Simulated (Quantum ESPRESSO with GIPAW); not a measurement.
# 19F and 23Na NMR of NaMgSO4F, calculated

Wanted: NMR shieldings for each site of NaMgSO4F.

Program: Quantum ESPRESSO with GIPAW 8.0dev (patched build). Level of theory: DFT, PBEsol, plane-wave PAW (pslibrary 1.0.0 recipes), scalar-relativistic, GIPAW; a patched development version of the program. Results are calculated unless marked as measured.

### 1. The structure

Symmetry: C2/c, No. 15, monoclinic system. Conventional cell: a = 6.773 Å, b = 8.643 Å, c = 7.187 Å, α = 90.00°, β = 113.94°, γ = 90.00°. Nearest to S lie 4 O at 1.49 to 1.50 Å. Mg has 2 F at 1.91 Å and 4 O at 2.14 to 2.15 Å nearest. Nearest to Na lie 1 F at 2.18 Å and 6 O at 2.44 to 2.74 Å. Nearest to F lie 2 Mg at 1.91 Å and 1 Na at 2.18 Å. Nearest to O lie 1 S at 1.49 Å and 1 Mg at 2.15 Å and 1 Na at 2.44 Å. Nearest to O lie 1 S at 1.50 Å and 1 Mg at 2.14 Å and 2 Na at 2.57 to 2.74 Å. Farther neighbours and most contacts between anions are not listed.

Structure file:

```cif
data_structure
_symmetry_space_group_name_H-M 'P 1'
_symmetry_Int_Tables_number 1
_cell_length_a 5.4902
_cell_length_b 5.4902
_cell_length_c 7.1866
_cell_angle_alpha 104.492
_cell_angle_beta 104.492
_cell_angle_gamma 103.835
_cell_volume 192.24
loop_
_atom_site_label
_atom_site_type_symbol
_atom_site_fract_x
_atom_site_fract_y
_atom_site_fract_z
_atom_site_occupancy
S1 S 0.67740 0.32260 0.75000 1
S2 S 0.32260 0.67740 0.25000 1
Mg3 Mg 0.00000 0.00000 0.50000 1
Mg4 Mg 0.00000 0.00000 0.00000 1
Na5 Na 0.32924 0.67076 0.75000 1
Na6 Na 0.67076 0.32924 0.25000 1
F7 F 0.07667 0.92333 0.75000 1
F8 F 0.92333 0.07667 0.25000 1
O9 O 0.40478 0.25442 0.60377 1
O10 O 0.74558 0.59522 0.89623 1
O11 O 0.59522 0.74558 0.39623 1
O12 O 0.25442 0.40478 0.10377 1
O13 O 0.87112 0.31770 0.63536 1
O14 O 0.68230 0.12888 0.86464 1
O15 O 0.12888 0.68230 0.36464 1
O16 O 0.31770 0.87112 0.13536 1
```

The cell is a computed entry of the Materials Project; it need not be the form that is stable at ambient conditions.

This structure had its atoms relaxed beforehand (DFT, PBEsol, plane-wave PAW (pslibrary 1.0.0 recipes), Quantum ESPRESSO with GIPAW), starting from the database entry, since shieldings follow bond lengths closely.

### 2. The SCF step

The shielding is a linear response of the occupied states, which this run provides. It is converged far beyond what an energy needs, since the response uses the wavefunctions themselves. No empty states are asked for: the response is solved without them. The mesh has a spacing of 0.48 Å⁻¹ at most. The PAW files were made with ld1.x from the pslibrary 1.0.0 recipes, with GIPAW reconstruction switched on (the recipe of F slightly mended, as the packaged one fails to give a sound file).

Input file scf.in:

```
&control
  calculation = 'scf'
  prefix = 'x'
  outdir = './tmp/'
  pseudo_dir = './'
/
&system
  ibrav = 0
  nat = 16
  ntyp = 5
  ecutwfc = 75
  ecutrho = 450
  nbnd = 56
/
&electrons
  conv_thr = 1.0d-10
  mixing_beta = 0.7
  electron_maxstep = 100
/
ATOMIC_SPECIES
  S 32.060 S.pbesol-n-kjpaw_psl.1.0.0-gipaw.UPF
  Mg 24.305 Mg.pbesol-spnl-kjpaw_psl.1.0.0-gipaw.UPF
  Na 22.990 Na.pbesol-spn-kjpaw_psl.1.0.0-gipaw.UPF
  F 18.998 F.pbesol-n-kjpaw_psl.1.0.0-gipaw.UPF
  O 15.999 O.pbesol-n-kjpaw_psl.1.0.0-gipaw.UPF
CELL_PARAMETERS angstrom
  3.38631300 -4.32146900 0.00000000
  3.38631300 4.32146900 0.00000000
  -2.91579400 0.00000000 6.56848900
ATOMIC_POSITIONS crystal
  S 0.67740344 0.32259656 0.75000000
  S 0.32259656 0.67740344 0.25000000
  Mg -0.00000000 -0.00000000 0.50000000
  Mg -0.00000000 -0.00000000 -0.00000000
  Na 0.32924413 0.67075587 0.75000000
  Na 0.67075587 0.32924413 0.25000000
  F 0.07666565 0.92333435 0.75000000
  F 0.92333435 0.07666565 0.25000000
  O 0.40477738 0.25442246 0.60376913
  O 0.74557754 0.59522262 0.89623087
  O 0.59522262 0.74557754 0.39623087
  O 0.25442246 0.40477738 0.10376913
  O 0.87112128 0.31769825 0.63536349
  O 0.68230175 0.12887872 0.86463651
  O 0.12887872 0.68230175 0.36463651
  O 0.31769825 0.87112128 0.13536349
K_POINTS automatic
  3 3 2 0 0 0
```

Run with:

```console
$ mpirun -np 4 pw.x -nk 4 -in scf.in > scf.out
```

Log:

```text
using ibrav=0 with symmetry is DISCOURAGED, use correct ibrav instead

     bravais-lattice index     =            0
     lattice parameter (alat)  =      10.3750  a.u.
     unit-cell volume          =    1297.3303 (a.u.)^3
     number of atoms/cell      =           16
     number of atomic types    =            5
     number of electrons       =       112.00
     number of Kohn-Sham states=           56
     kinetic-energy cutoff     =      75.0000  Ry
     charge density cutoff     =     450.0000  Ry
     scf convergence threshold =      1.0E-10
     mixing beta               =       0.7000
     number of iterations used =            8  plain     mixing
     Exchange-correlation= SLA-PW-PSX-PSC
                           (   1   4  10   8   0   0   0)
[...]
S                 6.00    32.06000     S ( 1.00)
     Mg               10.00    24.30500     Mg( 1.00)
     Na                9.00    22.99000     Na( 1.00)
     F                 7.00    18.99800     F ( 1.00)
     O                 6.00    15.99900     O ( 1.00)

      4 Sym. Ops., with inversion, found ( 2 have fractional translation)
[...]
number of k points=     8
[...]
Dense  grid:   209087 G-vectors     FFT dimensions: (  72,  72,  96)

     Smooth grid:   113867 G-vectors     FFT dimensions: (  60,  60,  80)

     Check: negative core charge=   -0.000006

     Initial potential from superposition of free atoms

     starting charge     111.9852, renormalised to     112.0000
     Starting wfcs are   68 randomized atomic wfcs

     Self-consistent Calculation

     iteration #  1     ecut=    75.00 Ry     beta= 0.70
     Davidson diagonalization with overlap
     ethr =  1.00E-02,  avg # of iterations =  2.0

     total energy              =   -1072.99390918 Ry
     estimated scf accuracy    <       4.27508476 Ry

     iteration #  2     ecut=    75.00 Ry     beta= 0.70
     Davidson diagonalization with overlap
     ethr =  3.82E-03,  avg # of iterations =  8.8

     total energy              =   -1075.31540986 Ry
     estimated scf accuracy    <       4.77141690 Ry

     iteration #  3     ecut=    75.00 Ry     beta= 0.70
     Davidson diagonalization with overlap
     ethr =  3.82E-03,  avg # of iterations =  2.0

     total energy              =   -1075.38386062 Ry
     estimated scf accuracy    <       1.14395814 Ry

[...]
total energy              =   -1075.94130962 Ry
[...]
iteration # 27     ecut=    75.00 Ry     beta= 0.70
     Davidson diagonalization with overlap
     ethr =  3.63E-12,  avg # of iterations =  7.9

     total energy              =   -1075.94130963 Ry
     estimated scf accuracy    <          2.6E-10 Ry

     iteration # 28     ecut=    75.00 Ry     beta= 0.70
     Davidson diagonalization with overlap
     ethr =  2.34E-13,  avg # of iterations =  8.0

     End of self-consistent calculation
     [one-electron energies left out]

!    total energy              =   -1075.94130963 Ry
     total all-electron energy =     -4641.808282 Ry
     estimated scf accuracy    <          7.4E-11 Ry

     The total energy is the sum of the following terms:
     one-electron contribution =    -511.43365792 Ry
     hartree contribution      =     305.23252957 Ry
     xc contribution           =    -152.72394129 Ry
     ewald contribution        =    -475.36259704 Ry
     one-center paw contrib.   =    -241.65364295 Ry

     convergence has been achieved in  28 iterations
[...]
JOB DONE.
```

The job ended after 3.1 min (4 MPI ranks of Arm Neoverse V1, shared host; peak memory 1.8 GiB; 12 min of CPU time).

It converged in 28 cycles to an estimated accuracy of 7e-11 Ry, on 8 irreducible k-points.

[end of part 1 of 2]

[Banner, clock, file and message-heading lines were taken out of the pw.x and gipaw.x logs.]

[Logs are printed without paths, hosts, clocks, repeated set-up lines and the standing remarks that a program may print on its own settings, such as how far it seeks lower states.]

[Hosts, paths, dates, database ids (printed as entryN), source tags and the programs' standing remarks are cut or masked in the printed files.]

[Where no reference line passes its bar on scatter, no shift is given, so a measured shift of this compound may stand uncompared.]
